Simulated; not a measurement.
# Dielectric function and optical constants of MgI2

Wanted: where MgI2 starts to absorb, how strongly, and its refractive index. The cell comes from an older database entry, whose edges can differ from later determinations, mostly by under a per cent.

Method: DFT, PBE, plane-wave PAW, default files, scalar-relativistic, independent-particle optical response without local fields.

The database entry behind the starting cell has ideal inner coordinates that were not refined, so it need not match the best structure at ambient conditions.

## (1) The structure

The structure is trigonal, space group P-3m1 (No. 164). Conventional cell: a = 4.140 Å, b = 4.140 Å, c = 6.880 Å, α = 90.00°, β = 90.00°, γ = 120.00°. Nearest to I lie 3 Mg at 2.94 Å. Nearest to Mg lie 6 I at 2.94 Å. Farther neighbours and most contacts between anions are not listed.

Structure file:

```cif
data_structure
_symmetry_space_group_name_H-M 'P 1'
_symmetry_Int_Tables_number 1
_cell_length_a 4.1400
_cell_length_b 4.1400
_cell_length_c 6.8800
_cell_angle_alpha 90.000
_cell_angle_beta 90.000
_cell_angle_gamma 120.000
_cell_volume 102.12
loop_
_atom_site_label
_atom_site_type_symbol
_atom_site_fract_x
_atom_site_fract_y
_atom_site_fract_z
_atom_site_occupancy
I1 I 0.66667 0.33333 0.75000 1
I2 I 0.33333 0.66667 0.25000 1
Mg3 Mg 0.00000 0.00000 0.00000 1
```

## (2) Ground state and bands

The self-consistent density comes first; it also tells whether there is a gap, which decides the occupations and the need for a Drude term.

This step: DFT, PBE, plane-wave PAW, default files, scalar-relativistic, ground state.

Contents of input.yaml:

```yaml
crystal:
  lattice:
    - [4.14, 0.0, 0.0]
    - [-2.07, 3.5853451717, 0.0]
    - [0.0, 0.0, 6.88]
  atoms:
    - { symbol: I, position: [0.6666666667, 0.3333333333, 0.75] }
    - { symbol: I, position: [0.3333333333, 0.6666666667, 0.25] }
    - { symbol: Mg, position: [0.0, 0.0, 0.0] }
kpoints:
  mp_grid: { grid: [6, 6, 4] }
  band_path:
    path:
      - [[0.0, 0.0, 0.0], [0.5, 0.0, 0.0], [0.33333333, 0.33333333, 0.0], [0.0, 0.0, 0.0], [0.0, 0.0, 0.5], [0.5, 0.0, 0.5], [0.33333333, 0.33333333, 0.5], [0.0, 0.0, 0.5]]
      - [[0.5, 0.0, 0.5], [0.5, 0.0, 0.0]]
      - [[0.33333333, 0.33333333, 0.0], [0.33333333, 0.33333333, 0.5]]
    npoints: 6
scf:
  occupations: { method: fermi_dirac, width: 0.05 }
  n_extra_bands: 7
hamiltonian:
  xc: pbe
  pseudopotentials: { kind: paw }
output:
  forces: true
  stress: true
  populations: true
  write_bands: true
  write_density: true
  write_potential: true
  elf: true
  volumetric_format: npy
```

Started as:

```sh
> dft run input.yaml --threads 4 --pin off --max-ram 8192MiB --backend cpu --events-out ev --progress --plain --runs-dir out
```

Numbers of over 12 decimals in the logs are rounded to 6 here.

The program printed:

```text
scf.n_extra_bands = 7 over 22 filled bands (N_el = 44.0): the run solves 29 bands
Engine: dft, x86_64-unknown-linux-gnu
Pseudopotentials: kind: paw
Pseudopotential: I, paw, valence charge 17, recommended cutoff 420 eV (normal), I.paw
Pseudopotential: Mg, paw, valence charge 10, recommended cutoff 420 eV (normal), Mg.paw
Functional definition: PBE
  parameter kappa = 0.804
  parameter beta = 0.066725
  exchange = pbe_x(kappa = kappa, mu = beta*pi^2/3)
  correlation = pbe_c(beta = beta)
Crystal: 3 atoms, lattice volume = 102.122 Å³
Basis set: ecut = 420 eV, 1979 PW (Γ), exchange–correlation on 60×60×96 points (8 copies of the dense FFT grid, shifted against one another)
Bands: 29, of which v1, the nominal top of the filled ones, is band 22 counted from 1 (21 counted from 0)
Symmetry: 12 space group operations
Space group: P-3m1 (ITA 164), of the structure as read, at distance tolerance 4.7e-5 Å
k-points: 24 of 144
Non-local potential: I, projectors of the file, l = 0: 2, l = 1: 2, l = 2: 2, l = 3: 2
Non-local potential: Mg, projectors of the file, l = 0: 3, l = 1: 2, l = 2: 1
PAW form: soft (Blöchl's): semilocal exchange-correlation on the pseudo side does not see the compensation charge
PAW one-centre angular grid: I, 590 points (default); XC on 64 Gauss nodes
PAW one-centre angular grid: Mg, 110 points (default); XC on 64 Gauss nodes
Initial density: superposition of atomic densities (neutral atoms: chi_scale 0, normalization atom), corrected by the library's trained network
Initial wavefunctions: pseudopotential atomic-orbital guess
Functional: x = pbe(κ = 0.804, μ = 0.219515), c = pbe(β = 0.066725)
SCF iter   1: F=—  HF=-16952.765287 eV  |F-HF|=—  |Δ(HF+E_count)|=         —  Δρ=6.74e-4  dr2=3.09e-4  ethr=1.77e-3  ⟨swp⟩=8.0  Hψ=3615  notcnv=0  defer=8
preconditioner: auto → Resta (q_TF=auto, 2.371 Å⁻¹)  ε∞=2.8  [insulator: Δε(μ)=3.481 eV  Ē_g=10.900 eV  σ=0.050 eV  W_gap=1.00  n_scr=22 (ndim 8)  ℏωp=14.7 eV  f_vac=0.077  D(μ)=0.00/eV (n_scr^D=0)  ε∞_Penn≈2.8]
SCF iter   2: F=—  HF=-16952.764548 eV  |F-HF|=—  |Δ(HF+E_count)|=   7.40e-4  Δρ=5.02e-4  dr2=4.95e-4  ethr=7.02e-7  ⟨swp⟩=3.0  Hψ=1506  notcnv=0  defer=23
SCF iter   3: F=—  HF=-16952.764506 eV  |F-HF|=—  |Δ(HF+E_count)|=   4.21e-5  Δρ=2.77e-4  dr2=1.00e-4  ethr=7.02e-7  ⟨swp⟩=2.6  Hψ=1026  notcnv=0  defer=23
SCF iter   4: F=—  HF=-16952.764567 eV  |F-HF|=—  |Δ(HF+E_count)|=   6.10e-5  Δρ=6.91e-5  dr2=4.99e-6  ethr=2.28e-7  ⟨swp⟩=3.0  Hψ=1168  notcnv=0  defer=23
SCF iter   5: F=—  HF=-16952.764576 eV  |F-HF|=—  |Δ(HF+E_count)|=   9.26e-6  Δρ=3.78e-5  dr2=3.17e-6  ethr=1.13e-8  ⟨swp⟩=3.0  Hψ=1129  notcnv=0  defer=23
SCF iter   6: F=—  HF=-16952.764576 eV  |F-HF|=—  |Δ(HF+E_count)|=   1.51e-7  Δρ=8.85e-6  dr2=1.62e-7  ethr=7.20e-9  ⟨swp⟩=3.0  Hψ=1105  notcnv=0  defer=23
SCF iter   7: F=-16952.764576 eV  HF=-16952.764576 eV  |F-HF|=3.22e-9  |Δ(HF+E_count)|=   7.71e-8  Δρ=1.52e-6  dr2=2.21e-9  ethr=2.27e-10  ⟨swp⟩=14.8  Hψ=5123  notcnv=0
SCF 1 converged in 7 iterations: F = -16952.764576 eV  dr2 = 2.21e-9
  greatest PAW one-centre occupation: 1.000 electrons in one spin orbital (limit 2), on the Mg atom at site 2 (counted from 0), in its partial waves of l = 0
NSCF: frozen V_eff on 57 k-points
SCF converged after 7 iterations
Free energy (F): -16952.764576 eV
Harris-Foulkes:  -16952.764576 eV  (|F-HF|=3.22e-9)
Internal energy: -16952.764576 eV  (E = F + TS)
E sigma→0 (E₀):  -16952.764576 eV
Fermi energy:    6.708737 eV
--- Per-component energies (eV) ---
  E_band       = -1121.506860
  E_kinetic    = 453.629731
  E_local      = -5733.004694  (includes V_loc(G=0)·N_el)
  E_nonlocal   = -85.766326
  E_hartree    = 2700.961953
  E_xc         = -285.123282
  E_vxc        = -294.633737  (∫ρ·V_xc dr)
  E_paw        = -9926.209159  (= ΣΔE_a)
  E_vpaw       = -863.654329  (= ΣTr[D̂ρ^β])
  E_aug_tail   = -0.000018  (compensation charges beyond the density's cutoff)
  E_ewald      = -4077.252780
  E_smearing   = -0.000000  (= −TS)
  E_closure    = -0.000000  (closes the sum)
  Σ components = -16952.764576   (vs F -16952.764576, Δ=0.00e0)
--- Forces (eV/Å), atoms counted from 1 ---
  atom   1  I      0.00000000    -0.00000000     0.24583102
  atom   2  I     -0.00000000     0.00000000    -0.24583102
  atom   3  Mg     0.00000000     0.00000000     0.00000000
  max |Σ_I F_I| component: 5.55e-17 eV/Å
--- Stress (GPa, compression-positive) ---
        0.848565       0.000000       0.000000
        0.000000       0.848565       0.000000
        0.000000       0.000000       0.270558
  P = ⅓ Tr σ = 0.6559 GPa (6.559 kbar)
--- Band table (eV; the first three rows and the last of 24) ---
  k-point 0: bands = [... 18 lower, 4.6009, 4.9425, 4.9663, 4.9663, 8.6080, 9.8335, 11.7908, 11.7908, ... 3 higher]
  k-point 1: bands = [... 18 lower, 4.6468, 4.6468, 4.9183, 4.9183, 9.1703, 9.8813, 11.6820, 11.6820, ... 3 higher]
  k-point 2: bands = [... 18 lower, 4.7229, 4.7229, 4.8400, 4.8400, 9.6767, 9.9016, 11.5921, 11.5921, ... 3 higher]
  k-point 23: bands = [... 18 lower, 2.2446, 2.7317, 4.4142, 4.4142, 9.6601, 10.5707, 10.5707, 12.1790, ... 3 higher]
--- Löwdin populations: 3 sites ---
  site symbol       q [e]
     0      I     17.5656
     1      I     17.5656
     2     Mg      8.6405
  spilling = 0.005188 (of n_electrons = 44.000000)
```

It took 2.2 s on 4 threads of Intel Xeon Platinum 8488C (Sapphire Rapids), shared host; peak memory 0.48 GiB; 7.6 s of CPU time.

This step gave:

| Property | Result |
| --- | --- |
| free energy | -16952.7646 eV |
| Fermi energy | 6.709 eV |
| gap by band count | 3.491 eV |
| electrons | 44 |
| symmetry operations | 12 |
| pressure | 0.6559 GPa |
| gap on the k-mesh | 3.491 eV |
| volume | 102.1 Å³ |
| gap on the path | 3.468 eV |
| least direct gap on the path | 3.642 eV |

There is a gap, 3.47 eV on the path, so no carriers' term is needed. The cell is left with a pressure of 0.7 GPa and forces up to 0.25 eV/Å, as it stands unrelaxed at this level.

The electronic bands at the labelled points (eV, zero at the Fermi level; v1 is the highest filled band, c1 the lowest empty one):

| point | v4 | v3 | v2 | v1 | c1 | c2 | c3 | c4 |
| --- | --- | --- | --- | --- | --- | --- | --- | --- |
| Γ | -2.11 | -1.77 | -1.74 | -1.74 | 1.90 | 3.12 | 5.08 | 5.08 |
| halfway | -3.26 | -2.65 | -2.02 | -1.92 | 2.77 | 3.68 | 4.54 | 5.37 |
| M | -3.67 | -3.03 | -2.70 | -2.15 | 1.93 | 3.56 | 3.66 | 5.14 |
| halfway | -3.57 | -3.54 | -2.76 | -2.75 | 2.15 | 4.24 | 4.56 | 5.23 |
| K | -4.02 | -3.62 | -3.05 | -3.05 | 2.00 | 5.44 | 5.44 | 6.00 |
| halfway | -3.79 | -2.68 | -2.37 | -2.07 | 2.93 | 4.29 | 4.93 | 5.10 |
| Γ | -2.11 | -1.77 | -1.74 | -1.74 | 1.90 | 3.12 | 5.08 | 5.08 |
| halfway | -2.06 | -2.06 | -1.79 | -1.79 | 2.46 | 3.17 | 4.97 | 4.97 |
| A | -1.99 | -1.99 | -1.87 | -1.87 | 2.97 | 3.19 | 4.88 | 4.88 |
| halfway | -2.82 | -2.77 | -2.46 | -2.15 | 2.56 | 3.98 | 4.68 | 5.31 |
| L | -2.86 | -2.82 | -2.58 | -2.44 | 1.75 | 3.37 | 3.92 | 4.26 |
| halfway | -3.65 | -3.37 | -2.39 | -2.34 | 2.38 | 3.69 | 4.28 | 5.09 |
| H | -4.46 | -3.98 | -2.29 | -2.29 | 2.95 | 3.86 | 3.86 | 5.47 |
| halfway | -3.13 | -2.84 | -2.46 | -2.39 | 2.80 | 4.19 | 4.99 | 5.07 |
| A | -1.99 | -1.99 | -1.87 | -1.87 | 2.97 | 3.19 | 4.88 | 4.88 |
| jump to L | -2.86 | -2.82 | -2.58 | -2.44 | 1.75 | 3.37 | 3.92 | 4.26 |
| halfway | -3.34 | -2.95 | -2.53 | -2.27 | 1.76 | 3.29 | 4.29 | 4.79 |
| M | -3.67 | -3.03 | -2.70 | -2.15 | 1.93 | 3.56 | 3.66 | 5.14 |
| jump to K | -4.02 | -3.62 | -3.05 | -3.05 | 2.00 | 5.44 | 5.44 | 6.00 |
| halfway | -4.29 | -3.78 | -2.63 | -2.63 | 2.41 | 4.50 | 4.50 | 5.92 |
| H | -4.46 | -3.98 | -2.29 | -2.29 | 2.95 | 3.86 | 3.86 | 5.47 |

Valence density in the ac plane at fractional y = 0.000, with atoms of Mg within 0.2 Å of it. It is the smooth field of the valence electrons, not physical close to the nuclei.

Ten steps, logarithmic in the rise over the least value, from '0' (0 e/Å³) to '9' (26 e/Å³), each cell a mean:
```
97200000000058
54100000000025
10000011100000
00001111110000
00001111110000
00001111110000
00000111110000
00000111100000
00000000000000
00000000000000
00000000000000
00000000000000
00000000000000
00000000000000
00000011100000
00000111110000
00001111110000
00001111110000
00001111110000
00000111110000
32000000000012
86200000000047
98300000000169
```
Atoms in or near the plane, at fractional coordinates: Mg at (0.00, 0.00).

Electrostatic potential energy in the ac plane at fractional y = 0.000, with atoms of Mg within 0.2 Å of it. With pseudopotentials it is smooth inside the atoms' cores, unlike the true potential.

Ten even steps from '0' (-34 eV) to '9' (11 eV), each cell a mean:
```
00478999998610
12678999998742
66789999998876
88899988899988
99999888889999
99999888889999
99999888899999
99999988999999
99999999999999
99999999999999
99999999999999
99999999999999
99999999999999
99999999999999
99999999999999
99999988899999
99999888889999
99999888889999
88999888899988
77889999999877
34788999998764
00478999998620
00268999998600
```
Atoms in or near the plane, at fractional coordinates: Mg at (0.00, 0.00).

## (3) Spectrum

With the density converged, the vertical transitions are summed over the zone.

This step: DFT, PBE, plane-wave PAW, default files, scalar-relativistic, independent-particle optical response without local fields.

input.yaml, the sections that differ from step 2:

```yaml
kpoints:
  mp_grid: { grid: [6, 6, 4] }
scf:
  occupations: { method: fixed }
output:
  optics:
    e_range: [0, 22]
    de: 0.05
    sigma: 0.2
    nscf_kmesh: { grid: [9, 9, 5] }
    bands: { spectra_wanted_up_to: 22 }
# crystal, hamiltonian: as in step 2
```

The program printed:

```text
[...]
Crystal: 3 atoms, lattice volume = 102.122 Å³
Basis set: ecut = 420 eV, 1979 PW (Γ)
Bands: 27, of which v1, the nominal top of the filled ones, is band 22 counted from 1 (21 counted from 0)
Symmetry: 12 space group operations
[...]
k-points: 24 of 144
[...]
SCF iter   1: F=—  HF=-16952.765394 eV  |F-HF|=—  |Δ(HF+E_count)|=         —  Δρ=6.75e-4  dr2=3.52e-4  ethr=1.77e-3  ⟨swp⟩=5.2  Hψ=2481  notcnv=0  defer=65
[...]
SCF iter  10: F=-16952.764584 eV  HF=-16952.764584 eV  |F-HF|=7.28e-12  |Δ(HF+E_count)|=  1.09e-11  Δρ=3.14e-8  dr2=8.65e-13  ethr=1.00e-12  ⟨swp⟩=10.0  Hψ=3157  notcnv=0
SCF 1 converged in 10 iterations: F = -16952.764584 eV  dr2 = 8.65e-13
[...]
NSCF: frozen V_eff on 50 k-points
[...]
output.optics: what the bands over the 75 summed would add to eps1, eps2 and the energy-loss function is held between a lower and an upper bound (5 Lanczos steps). eps1, eps2 and their loss function (loss_summed_bands) are given on every row as the summed bands alone make them. Along an axis, on a row where the two bounds hold the loss function to about 1 % of the greater of itself and 0.5 % of |1/eps|, its cell (loss_completed) is given, with the completed eps1 and eps2 that it is formed of (a cell that is left empty reads nan in the table and null in the record). The two bounds hold it so along every axis on all 441 rows up to 22.000 eV. [rest of the remark cut]
SCF converged after 10 iterations
Free energy (F): -16952.764584 eV
[...]
Internal energy: -16952.764584 eV  (E = F + TS)
E sigma→0 (E₀):  -16952.764584 eV
Fermi energy:    4.966308 eV
[...]
--- Band table (eV; the first three rows and the last of 24) ---
  k-point 0: bands = [... 18 lower, 4.6009, 4.9426, 4.9663, 4.9663, 8.6080, 9.8335, 11.7908, 11.7908, ... 1 higher]
  k-point 1: bands = [... 18 lower, 4.6468, 4.6468, 4.9183, 4.9183, 9.1703, 9.8813, 11.6820, 11.6820, ... 1 higher]
  k-point 2: bands = [... 18 lower, 4.7229, 4.7229, 4.8400, 4.8400, 9.6767, 9.9016, 11.5921, 11.5921, ... 1 higher]
  k-point 23: bands = [... 18 lower, 2.2446, 2.7317, 4.4142, 4.4142, 9.6601, 10.5707, 10.5707, 12.1791, ... 1 higher]
```

Run time: 32 s. Hardware: 4 threads; peak memory 1.4 GiB.

Read-outs, printed or worked out from the files:

```
electronic dielectric constant ε∞, mean over x, y and z (by symmetry where fewer were run)                                                          : 5.000
absorption onset, first axis (α over 10⁴ cm⁻¹, or the direct gap if that lies higher)                                                               : 3.642 eV
main peak of Im epsilon, first axis                                                                                                                 : 7.045 eV
centre of weight of the strongest loss peak in the window                                                                                           : 16.67 eV
photocurrent from vertical transitions in a film 500 nm thick on a perfect mirror (two passes), AM1.5G, no front reflection, all carriers collected : 0.2200 mA/cm²
least direct gap on the mesh                                                                                                                        : 3.642 eV
bands summed                                                                                                                                        : 75
spectra valid up to                                                                                                                                 : 30.96 eV
program's estimate of the k-sum error in Im epsilon                                                                                                 : 0.1 %
electrons in the f-sum                                                                                                                              : 31.37
```

Im ε against photon energy; read off at these points:

| photon energy (eV) | E ∥ x or y | E ∥ z |
| --- | --- | --- |
| 3.0 | 0 | 0 |
| 4.0 | 0.939 | 0.760 |
| 5.0 | 8.25 | 4.65 |
| 6.0 | 8.36 | 11.9 |
| 6.2 | 8.77 | 12.7 |
| 7.0 | 9.62 | 8.68 |
| 8.0 | 6.79 | 7.54 |
| 9.0 | 2.65 | 2.29 |
| 10.0 | 2.26 | 2.04 |
| 11.0 | 1.47 | 1.38 |
| 12.0 | 1.02 | 1.00 |
| 13.0 | 0.747 | 0.869 |
| 14.0 | 0.546 | 0.671 |
| 15.0 | 0.587 | 0.501 |
| 16.0 | 0.422 | 0.419 |
| 17.0 | 0.328 | 0.356 |
| 18.0 | 0.326 | 0.305 |
| 19.0 | 0.237 | 0.265 |
| 20.0 | 0.194 | 0.205 |
| 21.0 | 0.174 | 0.185 |
| 22.0 | 0.158 | 0.147 |

Re ε against photon energy:

| photon energy (eV) | E ∥ x or y | E ∥ z |
| --- | --- | --- |
| 0 | 5.03 | 4.93 |
| 1 | 5.14 | 5.03 |
| 2 | 5.50 | 5.37 |
| 3 | 6.36 | 6.16 |
| 4 | 8.84 | 8.73 |
| 5 | 8.85 | 7.17 |
| 6 | 4.59 | 8.55 |
| 7 | 1.16 | 0.594 |
| 8 | -3.42 | -4.45 |
| 9 | -2.24 | -2.51 |
| 10 | -1.62 | -1.60 |
| 11 | -1.23 | -0.952 |
| 12 | -0.859 | -0.829 |
| 13 | -0.507 | -0.436 |
| 14 | -0.242 | -0.317 |
| 15 | -0.0381 | -0.0811 |
| 16 | 0.00855 | 0.0355 |
| 17 | 0.180 | 0.152 |
| 18 | 0.226 | 0.244 |
| 19 | 0.290 | 0.300 |
| 20 | 0.396 | 0.381 |
| 21 | 0.461 | 0.442 |
| 22 | 0.495 | 0.477 |

Refractive index n and extinction k against photon energy:

| photon energy (eV) | n, E ∥ x or y | k, E ∥ x or y | n, E ∥ z | k, E ∥ z |
| --- | --- | --- | --- | --- |
| 0 | 2.24 | 0 | 2.22 | 0 |
| 2 | 2.35 | 0 | 2.32 | 0 |
| 4 | 2.98 | 0.158 | 2.96 | 0.129 |
| 6 | 2.66 | 1.57 | 3.41 | 1.75 |
| 8 | 1.45 | 2.35 | 1.47 | 2.57 |
| 10 | 0.763 | 1.48 | 0.705 | 1.45 |
| 12 | 0.486 | 1.05 | 0.485 | 1.03 |
| 14 | 0.421 | 0.648 | 0.461 | 0.727 |
| 16 | 0.464 | 0.455 | 0.477 | 0.439 |
| 18 | 0.558 | 0.292 | 0.564 | 0.270 |
| 20 | 0.647 | 0.150 | 0.638 | 0.160 |
| 22 | 0.712 | 0.111 | 0.698 | 0.105 |

The loss function −Im 1/ε at q → 0 by energy loss; read off at these points:

| energy loss (eV) | E ∥ x or y | E ∥ z |
| --- | --- | --- |
| 3.0 | 0 | 0 |
| 4.0 | 0.0119 | 0.00990 |
| 5.0 | 0.0564 | 0.0636 |
| 6.0 | 0.0919 | 0.0554 |
| 7.0 | 0.102 | 0.115 |
| 8.0 | 0.118 | 0.0984 |
| 9.0 | 0.220 | 0.198 |
| 10.0 | 0.292 | 0.303 |
| 11.0 | 0.401 | 0.492 |
| 12.0 | 0.574 | 0.593 |
| 13.0 | 0.917 | 0.919 |
| 14.0 | 1.53 | 1.22 |
| 15.0 | 1.70 | 1.95 |
| 16.0 | 2.37 | 2.37 |
| 16.6 | 2.59 | 2.48 |
| 17.0 | 2.34 | 2.38 |
| 17.8 | 2.11 | 2.09 |
| 18.0 | 2.07 | 2.00 |
| 19.0 | 1.69 | 1.65 |
| 20.0 | 0.997 | 1.09 |
| 21.0 | 0.717 | 0.806 |
| 22.0 | 0.586 | 0.590 |

Values under 1 per cm are given as 1. Absorption coefficient against photon energy:

| photon energy (eV) | E ∥ x or y (1/cm) | E ∥ z (1/cm) |
| --- | --- | --- |
| 0.00 | 1 | 1 |
| 1.00 | 1 | 1 |
| 2.00 | 1 | 1 |
| 3.00 | 1 | 1 |
| 4.00 | 63912 | 52106 |
| 5.00 | 6.5e5 | 4.2e5 |
| 6.00 | 9.6e5 | 1.1e6 |
| 7.00 | 1.5e6 | 1.4e6 |
| 8.00 | 1.9e6 | 2.1e6 |
| 9.00 | 1.5e6 | 1.6e6 |
| 10.00 | 1.5e6 | 1.5e6 |
| 11.00 | 1.4e6 | 1.3e6 |
| 12.00 | 1.3e6 | 1.3e6 |
| 13.00 | 1.1e6 | 1.1e6 |
| 14.00 | 9.2e5 | 1.0e6 |
| 15.00 | 8.5e5 | 8.2e5 |
| 16.00 | 7.4e5 | 7.1e5 |
| 17.00 | 5.4e5 | 5.9e5 |
| 18.00 | 5.3e5 | 4.9e5 |
| 19.00 | 4.0e5 | 4.3e5 |
| 20.00 | 3.0e5 | 3.3e5 |
| 21.00 | 2.7e5 | 2.9e5 |
| 22.00 | 2.5e5 | 2.3e5 |

Optical constants at common wavelengths, from n + ik = √ε:

| wavelength (nm) | n xy | k xy | R (%) xy | 1/α xy | n z | k z | R (%) z | 1/α z |
| --- | --- | --- | --- | --- | --- | --- | --- | --- |
| 1550 | 2.26 | 0.000 | 14.9 | over 1 mm | 2.23 | 0.000 | 14.6 | over 1 mm |
| 1064 | 2.28 | 0.000 | 15.2 | over 1 mm | 2.25 | 0.000 | 14.8 | over 1 mm |
| 633 | 2.34 | 0.000 | 16.1 | over 1 mm | 2.31 | 0.000 | 15.7 | over 1 mm |
| 532 | 2.39 | 0.000 | 16.8 | over 1 mm | 2.36 | 0.000 | 16.3 | over 1 mm |
| 405 | 2.54 | 0.000 | 18.9 | over 1 mm | 2.50 | 0.000 | 18.3 | over 1 mm |
| 365 | 2.66 | 0.002 | 20.6 | 14 µm | 2.61 | 0.001 | 19.8 | 27 µm |
| 308 | 2.99 | 0.168 | 25.0 | 146 nm | 2.98 | 0.144 | 24.8 | 170 nm |

Rows near the edge hang on the gap, which this functional as a rule makes too small, and phonon-assisted absorption is left out.

Through 1 µm of it, D65 light comes out colourless, dimmed by reflection (x = 0.315, y = 0.332; 72 % transmitted).

At 1064 nm the birefringence n(z) − n(x) is -0.024: the crystal is uniaxial negative at this level.

The f-sum over the summed bands holds 31.4 of the cell's 44 electrons outside the frozen cores, 32 of which lie in bands more than 12 eV below the Fermi level, whose transitions come at higher energies. Up to 22 eV the strength has a mean oscillator energy of 7.4 eV, close to the main peak.

(Part 1 of 2 ends here.)

[Logs are printed without paths, hosts, clocks, repeated set-up lines and the standing remarks that a program may print on its own settings, such as how far it seeks lower states.]

[Hosts, paths, dates, database ids (printed as entryN), source tags and the programs' standing remarks are cut or masked in the printed files.]
